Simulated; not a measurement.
# Collinear magnetic orders of TiCl3

Aim: find out whether TiCl3 carries moments, and which collinear order costs least.

Calculated with an electronic-structure code; PBEsol with U = 3 eV on Ti d; plane-wave spin-polarised DFT, collinear, default PAW files, self-consistent single point.

In doubt: warnings of the run leave room for a lower electronic state (step 4), so energies may not be the lowest and differences between runs may mislead.

### 1. The structure

The structure is trigonal, space group P-31m (No. 162). The conventional cell has a = 6.138 Å, b = 6.138 Å, c = 6.350 Å, α = 90.00°, β = 90.00°, γ = 120.00°. Nearest to Ti lie 6 Cl at 2.43 Å. Nearest to Cl lie 2 Ti at 2.43 Å. Farther neighbours and most contacts between anions are not listed.

### 2. Start 1: ferro ++

The density is converged from the given moments; the state reached depends on that start.

All moments start parallel, the simplest order.

Input file input.yaml:

```yaml
crystal:
  lattice:
    - [6.1384767305, 0.0, 0.0]
    - [-3.0692383652, 5.3160767891, 0.0]
    - [0.0, 0.0, 6.350038]
  atoms:
    - { symbol: Ti, position: [0.66666667, 0.33333333, 0.0], spin: 1.0 }
    - { symbol: Ti, position: [0.33333333, 0.66666667, 0.0], spin: 1.0 }
    - { symbol: Cl, position: [0.64304, 0.64304, 0.778071] }
    - { symbol: Cl, position: [0.35696, 0.35696, 0.221929] }
    - { symbol: Cl, position: [0.0, 0.35696, 0.778071] }
    - { symbol: Cl, position: [0.35696, 0.0, 0.778071] }
    - { symbol: Cl, position: [0.64304, 0.0, 0.221929] }
    - { symbol: Cl, position: [0.0, 0.64304, 0.221929] }
magnetization:
  spin_polarized: true
kpoints:
  mp_grid: { grid: [6, 6, 4] }
hamiltonian:
  xc: pbesol
  hubbard:
    sites: [{ species: Ti, l: d, u_eff: 3.0 }]
    projectors: ortho-atomic
scf:
  occupations: { method: fermi_dirac, width: 0.1 }
checkpoint:
  write: ground.run
  compress: false
  write_wavefunctions: false
  write_every: 100000
```

Command:

```console
$ dft run input.yaml --threads 4 --pin off --max-ram 8192MiB --backend cpu --events-out ev --progress --plain --runs-dir out
```

Numbers of over 12 decimals in the logs are rounded to 6 here.

What it wrote:

```text
Engine: dft, aarch64-unknown-linux-gnu
Pseudopotentials: kind: paw
Pseudopotential: Ti, paw, valence charge 12, recommended cutoff 420 eV (normal), Ti.paw
Pseudopotential: Cl, paw, valence charge 7, recommended cutoff 420 eV (normal), Cl.paw
Functional definition: PBEsol
  exchange = pbesol_x
  correlation = pbesol_c
Crystal: 8 atoms, lattice volume = 207.218 Å³
Basis set: ecut = 420 eV, 4071 PW (Γ)
Bands: 42, of which v1, the nominal top of the filled ones, is band 33 counted from 1 (32 counted from 0)
Symmetry: 12 space group operations
Space group: P-31m (ITA 162), of the structure as read, at distance tolerance 5.9e-5 Å
Magnetic group: BNS 162.73 (UNI 1303), of the structure as read, at distance tolerance 5.9e-5 Å
k-points: 24 of 144
Non-local potential: Ti, projectors of the file, l = 0: 3, l = 1: 2, l = 2: 3, l = 3: 1
Non-local potential: Cl, projectors of the file, l = 0: 2, l = 1: 2, l = 2: 2
PAW form: soft (Blöchl's): semilocal exchange-correlation on the pseudo side does not see the compensation charge
PAW frozen core: Ti, regenerated for the run's functional, and the local potential with it (the file was generated under x = pbe(κ = 0.804, μ = 0.219515), c = pbe(β = 0.066725))
PAW frozen core: Cl, regenerated for the run's functional, and the local potential with it (the file was generated under x = pbe(κ = 0.804, μ = 0.219515), c = pbe(β = 0.066725))
PAW one-centre angular grid: Ti, 590 points (default); XC on 64 Gauss nodes
PAW one-centre angular grid: Cl, 110 points (default); XC on 64 Gauss nodes
Initial density: superposition of atomic densities (chi_scale 0.1, normalization cell, long waves kept (reshape's long-wave potential 0.15 eV rms))
Starting moments: Σ|m| = 2 μB on 2 of 8 sites
Initial wavefunctions: pseudopotential atomic-orbital guess
Functional: x = pbesol(κ = 0.804, μ = 0.123457), c = pbesol(β = 0.046)
SCF iter   1: F=—  HF=-11328.720130 eV  |F-HF|=—  |Δ(HF+E_count)|=         —  Δρ=8.76e-2 (↑8.76e-2 ↓5.44e-2)  dr2=9.54e1  dr2_m=6.62e-1  M=2.040 μB ∫|m|=4.340 μB  β_m=1.00  ethr=3.10e-3  ⟨swp⟩=7.0  Hψ=8721  notcnv=0
preconditioner: auto → Kerker (q_TF=auto, 2.255 Å⁻¹)  [metal: Δε(μ)=0.011 eV  Ē_g=6.348 eV  σ=0.100 eV  W_gap=0.03  n_scr=28 (ndim 8)  ℏωp=18.2 eV  f_vac=0.105  D(μ)=6.38/eV (n_scr^D=52)]
spin=Collinear: Kerker preconditioning applied to the charge; magnetization (m = ρ↑ − ρ↓) channel mixes plain (no charge-response kernel on spin).
SCF iter   2: F=—  HF=-11321.402562 eV  |F-HF|=—  |Δ(HF+E_count)|=    7.32e0  Δρ=2.44e-2 (↑2.44e-2 ↓1.35e-2)  dr2=4.40e0  dr2_m=2.64e-1  M=2.000 μB ∫|m|=2.782 μB  β_m=0.30  ethr=3.10e-3  ⟨swp⟩=3.5  Hψ=4882  notcnv=0  defer=1
SCF iter   3: F=—  HF=-11321.003232 eV  |F-HF|=—  |Δ(HF+E_count)|=   3.99e-1  Δρ=1.60e-2 (↑1.60e-2 ↓1.00e-2)  dr2=2.79e0  dr2_m=1.24e-1  M=2.000 μB ∫|m|=2.777 μB  β_m=1.00  ethr=3.10e-3  ⟨swp⟩=2.0  Hψ=2544  notcnv=0
SCF iter   4: F=—  HF=-11320.428087 eV  |F-HF|=—  |Δ(HF+E_count)|=   5.75e-1  Δρ=5.57e-3 (↑5.57e-3 ↓5.22e-3)  dr2=5.08e-1  dr2_m=1.20e-3  M=2.000 μB ∫|m|=2.719 μB  β_m=1.00  ethr=3.10e-3  ⟨swp⟩=2.1  Hψ=4140  notcnv=0
SCF iter   5: F=—  HF=-11320.358422 eV  |F-HF|=—  |Δ(HF+E_count)|=   6.97e-2  Δρ=5.27e-3 (↑5.27e-3 ↓2.71e-3)  dr2=1.66e-1  dr2_m=7.38e-3  M=2.000 μB ∫|m|=2.565 μB  β_m=0.30  ethr=7.70e-4  ⟨swp⟩=3.9  Hψ=4238  notcnv=0
SCF iter   6: F=—  HF=-11320.408817 eV  |F-HF|=—  |Δ(HF+E_count)|=   5.04e-2  Δρ=6.28e-3 (↑6.28e-3 ↓2.42e-3)  dr2=1.32e-1  dr2_m=1.45e-2  M=2.000 μB ∫|m|=2.528 μB  β_m=0.30  ethr=2.51e-4  ⟨swp⟩=3.0  Hψ=4058  notcnv=0
SCF iter   7: F=—  HF=-11320.483718 eV  |F-HF|=—  |Δ(HF+E_count)|=   7.49e-2  Δρ=6.54e-3 (↑6.54e-3 ↓3.55e-3)  dr2=1.39e-1  dr2_m=2.51e-2  M=2.000 μB ∫|m|=2.617 μB  β_m=1.00  ethr=2.00e-4  ⟨swp⟩=2.7  Hψ=4271  notcnv=0
SCF iter   8: F=—  HF=-11320.599285 eV  |F-HF|=—  |Δ(HF+E_count)|=   1.16e-1  Δρ=6.19e-3 (↑6.19e-3 ↓2.33e-3)  dr2=5.81e-2  dr2_m=2.11e-2  M=2.000 μB ∫|m|=2.565 μB  β_m=0.30  ethr=2.00e-4  ⟨swp⟩=2.0  Hψ=3368  notcnv=0
SCF iter   9: F=—  HF=-11320.791575 eV  |F-HF|=—  |Δ(HF+E_count)|=   1.92e-1  Δρ=7.66e-3 (↑7.66e-3 ↓1.75e-3)  dr2=3.76e-2  dr2_m=4.04e-2  M=2.000 μB ∫|m|=2.490 μB  β_m=0.30  ethr=8.81e-5  ⟨swp⟩=2.0  Hψ=3984  notcnv=0
SCF iter  10: F=—  HF=-11320.997619 eV  |F-HF|=—  |Δ(HF+E_count)|=   2.06e-1  Δρ=4.57e-3 (↑3.95e-3 ↓4.57e-3)  dr2=3.59e-3  dr2_m=3.32e-2  M=2.000 μB ∫|m|=2.450 μB  β_m=0.30  ethr=5.69e-5  ⟨swp⟩=2.0  Hψ=3877  notcnv=0
[...]
spin-set hold released at iteration 14 (site moments contracting): the magnetisation degrees of freedom join the quasi-Newton model from the next iteration; the mixer history was flushed
[...]
SCF iter  17: F=—  HF=-11321.413434 eV  |F-HF|=—  |Δ(HF+E_count)|=   1.34e-4  Δρ=9.29e-5 (↑9.29e-5 ↓5.01e-5)  dr2=4.40e-5  dr2_m=6.37e-6  M=2.000 μB ∫|m|=2.240 μB  β_m=0.91  ethr=1.87e-7  ⟨swp⟩=2.0  Hψ=3614  notcnv=0
SCF iter  18: F=—  HF=-11321.413461 eV  |F-HF|=—  |Δ(HF+E_count)|=   2.71e-5  Δρ=3.18e-5 (↑3.16e-5 ↓3.18e-5)  dr2=1.25e-5  dr2_m=6.87e-8  M=2.000 μB ∫|m|=2.237 μB  β_m=0.87  ethr=6.67e-8  ⟨swp⟩=2.5  Hψ=3572  notcnv=0
SCF iter  19: F=—  HF=-11321.413466 eV  |F-HF|=—  |Δ(HF+E_count)|=   5.01e-6  Δρ=1.35e-5 (↑1.35e-5 ↓1.30e-5)  dr2=3.62e-6  dr2_m=2.43e-8  M=2.000 μB ∫|m|=2.236 μB  β_m=0.93  ethr=1.89e-8  ⟨swp⟩=2.1  Hψ=3345  notcnv=0
SCF iter  20: F=—  HF=-11321.413471 eV  |F-HF|=—  |Δ(HF+E_count)|=   5.32e-6  Δρ=4.62e-6 (↑4.62e-6 ↓4.26e-6)  dr2=4.46e-7  dr2_m=7.62e-9  M=2.000 μB ∫|m|=2.236 μB  β_m=0.97  ethr=5.49e-9  ⟨swp⟩=2.0  Hψ=2842  notcnv=0
SCF iter  21: F=-11321.413472 eV  HF=-11321.413472 eV  |F-HF|=6.39e-9  |Δ(HF+E_count)|=   9.34e-7  Δρ=2.22e-6 (↑2.22e-6 ↓1.35e-6)  dr2=8.03e-8  dr2_m=8.99e-10  M=2.000 μB ∫|m|=2.236 μB  ethr=1.52e-10  ⟨swp⟩=1.1  Hψ=5303  notcnv=0
SCF 1 converged in 21 iterations: F = -11321.413472 eV  dr2 = 8.03e-8
  greatest PAW one-centre occupation: 0.999 electrons in one spin orbital (limit 2), on the Ti atom at site 1 (counted from 0), in its partial waves of l = 0
Symmetry: 2 space group operations
k-points: 47 of 144 (time reversal used)
Initial density: read from a saved state, or passed on in memory by an earlier SCF of this step, an earlier step, the calling program or the single point that the run made first
Starting moments: Σ|m| = 2 μB on 2 of 8 sites; this step starts from the density that it was given
Initial wavefunctions: those read from a saved state, or passed on in memory by an earlier step or the calling program
iter 1 solved again at ethr=1.24e-10 eV; its pass at ethr=1.52e-6 eV (dr2=8.17e-8 eV) is discarded
SCF iter   1: F=—  HF=-11321.413472 eV  |F-HF|=—  |Δ(HF+E_count)|=         —  Δρ=2.28e-6 (↑2.28e-6 ↓1.39e-6)  dr2=8.20e-8  dr2_m=9.09e-10  M=2.000 μB ∫|m|=2.236 μB  ethr=1.24e-10  ⟨swp⟩=1.0  Hψ=18000  notcnv=0
preconditioner: auto → Resta (q_TF=auto, 2.255 Å⁻¹)  ε∞=5.4  [insulator: Δε(μ)=1.933 eV  Ē_g=8.713 eV  σ=0.100 eV  W_gap=1.00  n_scr=28 (ndim 8)  ℏωp=18.2 eV  f_vac=0.145  D(μ)=0.00/eV (n_scr^D=0)  ε∞_Penn≈5.4]
spin=Collinear: Resta preconditioning applied to the charge; magnetization (m = ρ↑ − ρ↓) channel mixes plain (no charge-response kernel on spin).
SCF iter   2: F=—  HF=-11321.413471 eV  |F-HF|=—  |Δ(HF+E_count)|=   1.04e-6  Δρ=1.43e-5 (↑1.43e-5 ↓1.27e-5)  dr2=9.16e-7  dr2_m=1.14e-7  M=2.000 μB ∫|m|=2.236 μB  ethr=1.52e-6  ⟨swp⟩=1.0  Hψ=13272  notcnv=0
SCF iter   3: F=—  HF=-11321.413472 eV  |F-HF|=—  |Δ(HF+E_count)|=   1.02e-6  Δρ=2.62e-6 (↑2.62e-6 ↓2.31e-6)  dr2=3.42e-8  dr2_m=4.48e-9  M=2.000 μB ∫|m|=2.236 μB  ethr=1.52e-10  ⟨swp⟩=1.2  Hψ=11380  notcnv=0
SCF iter   4: F=-11321.413472 eV  HF=-11321.413472 eV  |F-HF|=9.88e-10  |Δ(HF+E_count)|=   1.39e-8  Δρ=3.12e-7 (↑3.12e-7 ↓2.60e-7)  dr2=1.25e-9  dr2_m=4.20e-11  M=2.000 μB ∫|m|=2.236 μB  ethr=7.45e-11  ⟨swp⟩=1.0  Hψ=11261  notcnv=0
an SCF along what the orbitals of the run's state read of its open shells (or to have them read: on a GPU, or by another smearing), with 10 of the crystal's symmetry operations given up (47 k-points in place of 24), reached no lower state that the run goes on to. This is no proof of a minimum
SCF converged after 21 iterations
Magnetization: 2.0000 μB (34.0000 up, 32.0000 down)
Absolute magnetization: 2.2319 μB (∫|ρ↑−ρ↓|, with the PAW one-centre terms)
Spin contamination: 0.0106 ħ² per cell (⟨S²⟩ above its minimum at these occupations)
Per-site moments (μB) at R_I (Å): [(0.824740, 1.001708), (0.824740, 1.001708), (-0.00966853, 1.001708), (-0.00966853, 1.001708), (-0.00966853, 1.001708), (-0.00966853, 1.001708), (-0.00966853, 1.001708), (-0.00966853, 1.001708)]
Free energy (F): -11321.413472 eV
Harris-Foulkes:  -11321.413472 eV  (|F-HF|=6.39e-9)
Internal energy: -11321.413347 eV  (E = F + TS)
E sigma→0 (E₀):  -11321.413409 eV
Entropy (-TS):   -0.000125 eV (-0.016 meV/atom)
Fermi energy:    4.037309 eV
--- Per-component energies (eV) ---
  E_band       = -707.001173
  E_kinetic    = 1503.593739
  E_local      = -5166.252269  (includes V_loc(G=0)·N_el)
  E_nonlocal   = 191.579499
  E_hartree    = 2026.765034
  E_xc         = -827.252580
  E_vxc        = -968.452345  (∫ρ·V_xc dr)
  E_hubbard    = 3.520878  (on-site DFT+U / exact-exchange correction)
  E_vhub       = -0.220734  (the Hubbard potential's part of the band-sum identity)
  E_paw        = -5893.776409  (= ΣΔE_a)
  E_vpaw       = -320.763376  (= ΣTr[D̂ρ^β])
  E_aug_tail   = 0.000798  (compensation charges beyond the density's cutoff)
  E_ewald      = -3160.341398
  E_core_change = 0.749361  (= ΣΔE_core)
  E_smearing   = -0.000125  (= −TS)
  E_closure    = -0.000000  (closes the sum)
  Σ components = -11321.413472   (vs F -11321.413472, Δ=0.00e0)
Occupation matrices written to <dir>
```

It took 91 s on 4 threads of Arm Neoverse V1, shared host; peak memory 2.1 GiB; 6 min of CPU time.

Site moment by atom:

| atom | site moment (μB) |
| --- | --- |
| Ti1 | 0.825 |
| Ti2 | 0.825 |
| Cl3 | -0.010 |
| Cl4 | -0.010 |
| Cl5 | -0.010 |
| Cl6 | -0.010 |
| Cl7 | -0.010 |
| Cl8 | -0.010 |

The run ends ferromagnetic, with moments up to 0.825 μB.

### 3. Run 2 (antiferro +−)

Opposed moments come next; the k mesh has the same density, so that energies compare.

To compare like with like, the orbital state of the lowest run so far is carried over.

Input file input.yaml:

```yaml
crystal:
  lattice:
    - [6.1384767305, 0.0, 0.0]
    - [-3.0692383652, 5.3160767891, 0.0]
    - [0.0, 0.0, 6.350038]
  atoms:
    - { symbol: Ti, position: [0.66666667, 0.33333333, 0.0], spin: 1.0 }
    - { symbol: Ti, position: [0.33333333, 0.66666667, 0.0], spin: -1.0 }
    - { symbol: Cl, position: [0.64304, 0.64304, 0.778071] }
    - { symbol: Cl, position: [0.35696, 0.35696, 0.221929] }
    - { symbol: Cl, position: [0.0, 0.35696, 0.778071] }
    - { symbol: Cl, position: [0.35696, 0.0, 0.778071] }
    - { symbol: Cl, position: [0.64304, 0.0, 0.221929] }
    - { symbol: Cl, position: [0.0, 0.64304, 0.221929] }
magnetization:
  spin_polarized: true
kpoints:
  mp_grid: { grid: [6, 6, 4] }
hamiltonian:
  xc: pbesol
  hubbard:
    occupation_matrices:
      a0_more:
        matrix:
          - [0.9798, 0.0, 0.0, 0.0, 0.0]
          - [0.0, 0.2028, 0.0, 0.0758, 0.0]
          - [0.0, 0.0, 0.2028, 0.0, -0.0758]
          - [0.0, 0.0758, 0.0, 0.1666, 0.0]
          - [0.0, 0.0, -0.0758, 0.0, 0.1666]
      a0_less:
        matrix:
          - [0.0641, 0.0, 0.0, 0.0, 0.0]
          - [0.0, 0.1767, 0.0, 0.0696, 0.0]
          - [0.0, 0.0, 0.1767, 0.0, -0.0696]
          - [0.0, 0.0696, 0.0, 0.1423, 0.0]
          - [0.0, 0.0, -0.0696, 0.0, 0.1423]
      a1_more:
        matrix:
          - [0.9798, 0.0, 0.0, 0.0, 0.0]
          - [0.0, 0.2028, 0.0, 0.0758, 0.0]
          - [0.0, 0.0, 0.2028, 0.0, -0.0758]
          - [0.0, 0.0758, 0.0, 0.1666, 0.0]
          - [0.0, 0.0, -0.0758, 0.0, 0.1666]
      a1_less:
        matrix:
          - [0.0641, 0.0, 0.0, 0.0, 0.0]
          - [0.0, 0.1767, 0.0, 0.0696, 0.0]
          - [0.0, 0.0, 0.1767, 0.0, -0.0696]
          - [0.0, 0.0696, 0.0, 0.1423, 0.0]
          - [0.0, 0.0, -0.0696, 0.0, 0.1423]
    sites:
      - { site: 0, l: d, u_eff: 3.0, starting_ns: [{ spin: up, occupation_matrix: a0_more }, { spin: down, occupation_matrix: a0_less }] }
      - { site: 1, l: d, u_eff: 3.0, starting_ns: [{ spin: up, occupation_matrix: a1_less }, { spin: down, occupation_matrix: a1_more }] }
    projectors: ortho-atomic
scf:
  occupations: { method: fermi_dirac, width: 0.1 }
  lower_state_search: "off"
checkpoint:
  write: ground.run
  compress: false
  write_wavefunctions: false
  write_every: 100000
```

What it wrote:

```text
[...]
Crystal: 8 atoms, lattice volume = 207.218 Å³
Basis set: ecut = 420 eV, 4071 PW (Γ)
Bands: 42, of which v1, the nominal top of the filled ones, is band 33 counted from 1 (32 counted from 0)
Symmetry: 6 space group operations
[...]
k-points: 24 of 144 (time reversal used)
[...]
Starting moments: Σ|m| = 2 μB on 2 of 8 sites
Starting magnetic order: antiferromagnet; an inversion exchanges its spin sublattices: spin-degenerate at every k-point
[...]
SCF iter   1: F=—  HF=-11329.105941 eV  |F-HF|=—  |Δ(HF+E_count)|=         —  Δρ=6.67e-2 (↑6.67e-2 ↓6.67e-2)  dr2=8.09e1  dr2_m=3.57e-1  M=-0.000 μB ∫|m|=2.758 μB  β_m=1.00  ethr=3.10e-3  ⟨swp⟩=7.0  Hψ=8735  notcnv=0
[...]
SCF iter  14: F=-11321.402167 eV  HF=-11321.402167 eV  |F-HF|=3.64e-8  |Δ(HF+E_count)|=   4.36e-7  Δρ=1.40e-6 (↑1.34e-6 ↓1.40e-6)  dr2=2.24e-8  dr2_m=1.05e-9  M=-0.000 μB ∫|m|=2.158 μB  ethr=1.52e-10  ⟨swp⟩=3.0  Hψ=4402  notcnv=0
SCF 1 converged in 14 iterations: F = -11321.402167 eV  dr2 = 2.24e-8
[...]
SCF converged after 14 iterations
Magnetization: -0.0000 μB (33.0000 up, 33.0000 down)
Absolute magnetization: 2.1499 μB (∫|ρ↑−ρ↓|, with the PAW one-centre terms)
[...]
Per-site moments (μB) at R_I (Å): [(0.810095, 1.001708), (-0.810095, 1.001708), (1.5011625401493003e-8, 1.001708), (1.501162551689995e-8, 1.001708), (1.501162542737647e-8, 1.001708), (1.50116255055077e-8, 1.001708), (1.5011625536665145e-8, 1.001708), (1.5011625310434778e-8, 1.001708)]
Free energy (F): -11321.402167 eV
[...]
Internal energy: -11321.402059 eV  (E = F + TS)
E sigma→0 (E₀):  -11321.402113 eV
Entropy (-TS):   -0.000108 eV (-0.014 meV/atom)
Fermi energy:    4.014713 eV
[...]
--- Specified on-site occupations, and those of the state reported ---
  electrons in the specified blocks: 4.8414 specified, 4.8395 found
  site 0 (l=d) ↑: largest change of an orbital's occupation 0.0081; electrons 1.7186 specified, 1.7067 found; spectral distance 0.0080
  site 1 (l=d) ↓: largest change of an orbital's occupation 0.0081; electrons 1.7186 specified, 1.7067 found; spectral distance 0.0080
[...]
Occupation matrices written to <dir>
```

Elapsed: 13 s, on 4 threads; peak memory 0.72 GiB; 51 s of CPU time.

Site moment by atom:

```
atom  site moment (μB)
 Ti1             0.810
 Ti2            -0.810
 Cl3             0.000
 Cl4             0.000
 Cl5             0.000
 Cl6             0.000
 Cl7             0.000
 Cl8             0.000
```

The run ends antiferromagnetic, with moments up to 0.810 μB, 1.41 meV an atom above the first run in free energy.

### 4. Start 3: antiferro q=(0,1/2,1/2) +−+−

Wavevectors q are in fractions of the reciprocal vectors of the first cell as typed.

The shells start from the occupation matrices of the lowest run so far, in the hope that the orders share one orbital state.

This order needs a doubled cell of 16 atoms.

Input file input.yaml:

```yaml
crystal:
  lattice:
    - [6.1384767305, 0.0, 0.0]
    - [-6.1384767304, 10.6321535782, 0.0]
    - [-3.0692383652, 5.3160767891, 6.350038]
  atoms:
    - { symbol: Ti, position: [0.66666667, 0.166666665, 0.0], spin: 1.0 }
    - { symbol: Ti, position: [0.66666667, 0.666666665, 0.0], spin: -1.0 }
    - { symbol: Ti, position: [0.33333333, 0.333333335, 0.0], spin: 1.0 }
    - { symbol: Ti, position: [0.33333333, 0.833333335, 0.0], spin: -1.0 }
    - { symbol: Cl, position: [0.64304, 0.9324845, 0.778071] }
    - { symbol: Cl, position: [0.64304, 0.4324845, 0.778071] }
    - { symbol: Cl, position: [0.35696, 0.0675155, 0.221929] }
    - { symbol: Cl, position: [0.35696, 0.5675155, 0.221929] }
    - { symbol: Cl, position: [0.0, 0.7894445, 0.778071] }
    - { symbol: Cl, position: [0.0, 0.2894445, 0.778071] }
    - { symbol: Cl, position: [0.35696, 0.6109645, 0.778071] }
    - { symbol: Cl, position: [0.35696, 0.1109645, 0.778071] }
    - { symbol: Cl, position: [0.64304, 0.8890355, 0.221929] }
    - { symbol: Cl, position: [0.64304, 0.3890355, 0.221929] }
    - { symbol: Cl, position: [0.0, 0.2105555, 0.221929] }
    - { symbol: Cl, position: [0.0, 0.7105555, 0.221929] }
magnetization:
  spin_polarized: true
kpoints:
  mp_grid: { grid: [5, 5, 5] }
hamiltonian:
  xc: pbesol
  hubbard:
    occupation_matrices:
      a0_more:
        matrix:
          - [0.9798, 0.0, 0.0, 0.0, 0.0]
          - [0.0, 0.2028, 0.0, 0.0758, 0.0]
          - [0.0, 0.0, 0.2028, 0.0, -0.0758]
          - [0.0, 0.0758, 0.0, 0.1666, 0.0]
          - [0.0, 0.0, -0.0758, 0.0, 0.1666]
      a0_less:
        matrix:
          - [0.0641, 0.0, 0.0, 0.0, 0.0]
          - [0.0, 0.1767, 0.0, 0.0696, 0.0]
          - [0.0, 0.0, 0.1767, 0.0, -0.0696]
          - [0.0, 0.0696, 0.0, 0.1423, 0.0]
          - [0.0, 0.0, -0.0696, 0.0, 0.1423]
      a1_more:
        matrix:
          - [0.9798, 0.0, 0.0, 0.0, 0.0]
          - [0.0, 0.2028, 0.0, 0.0758, 0.0]
          - [0.0, 0.0, 0.2028, 0.0, -0.0758]
          - [0.0, 0.0758, 0.0, 0.1666, 0.0]
          - [0.0, 0.0, -0.0758, 0.0, 0.1666]
      a1_less:
        matrix:
          - [0.0641, 0.0, 0.0, 0.0, 0.0]
          - [0.0, 0.1767, 0.0, 0.0696, 0.0]
          - [0.0, 0.0, 0.1767, 0.0, -0.0696]
          - [0.0, 0.0696, 0.0, 0.1423, 0.0]
          - [0.0, 0.0, -0.0696, 0.0, 0.1423]
    sites:
      - { site: 0, l: d, u_eff: 3.0, starting_ns: [{ spin: up, occupation_matrix: a0_more }, { spin: down, occupation_matrix: a0_less }] }
      - { site: 1, l: d, u_eff: 3.0, starting_ns: [{ spin: up, occupation_matrix: a0_less }, { spin: down, occupation_matrix: a0_more }] }
      - { site: 2, l: d, u_eff: 3.0, starting_ns: [{ spin: up, occupation_matrix: a1_more }, { spin: down, occupation_matrix: a1_less }] }
      - { site: 3, l: d, u_eff: 3.0, starting_ns: [{ spin: up, occupation_matrix: a1_less }, { spin: down, occupation_matrix: a1_more }] }
    projectors: ortho-atomic
scf:
  occupations: { method: fermi_dirac, width: 0.1 }
  lower_state_search: "off"
checkpoint:
  write: ground.run
  compress: false
  write_wavefunctions: false
  write_every: 100000
```

What it wrote:

```text
[...]
Crystal: 16 atoms, lattice volume = 414.437 Å³
Basis set: ecut = 420 eV, 8123 PW (Γ)
Bands: 84, of which v1, the nominal top of the filled ones, is band 66 counted from 1 (65 counted from 0)
Symmetry: 4 space group operations
[...]
k-points: 39 of 125
[...]
Starting moments: Σ|m| = 4 μB on 4 of 16 sites
[...]
Free energy (F): -22642.818623 eV
[...]
Internal energy: -22642.818396 eV  (E = F + TS)
E sigma→0 (E₀):  -22642.818510 eV
Entropy (-TS):   -0.000227 eV (-0.014 meV/atom)
Fermi energy:    4.029406 eV
[...]
--- Specified on-site occupations, and those of the state reported ---
  electrons in the specified blocks: 9.6828 specified, 9.6808 found
[...]
Occupation matrices written to <dir>
[key lines of the parts left out:]
SCF converged after 36 iterations
Magnetization: 0.0000 μB (66.0000 up, 66.0000 down)
```

Run time: 2 min. Hardware: 4 threads; peak memory 2.6 GiB; 7.8 min of CPU time.

Site moment by atom:

```
atom  site moment (μB)
 Ti1             0.819
 Ti2            -0.819
 Ti3             0.819
 Ti4            -0.819
 Cl5             0.010
 Cl6            -0.010
 Cl7            -0.010
 Cl8             0.010
 Cl9             0.010
Cl10            -0.010
Cl11             0.000
Cl12             0.000
Cl13             0.000
Cl14             0.000
Cl15            -0.010
Cl16             0.010
```

The run ends antiferromagnetic, with moments up to 0.819 μB, 0.520 meV an atom above the first run in free energy.

(Part 1 of 3 ends here.)

[Logs and program files are shortened in this print: banners, set-up blocks, solver, clock and traceback lines can be left out without a mark of their own.]

[Logs are printed without paths, hosts, clocks, repeated set-up lines and the standing remarks that a program may print on its own settings, such as how far it seeks lower states.]

[Hosts, paths, dates, database ids (printed as entryN), source tags and the programs' standing remarks are cut or masked in the printed files.]

[Where a cell is said to come from a database of computed structures, the database is the Materials Project.]
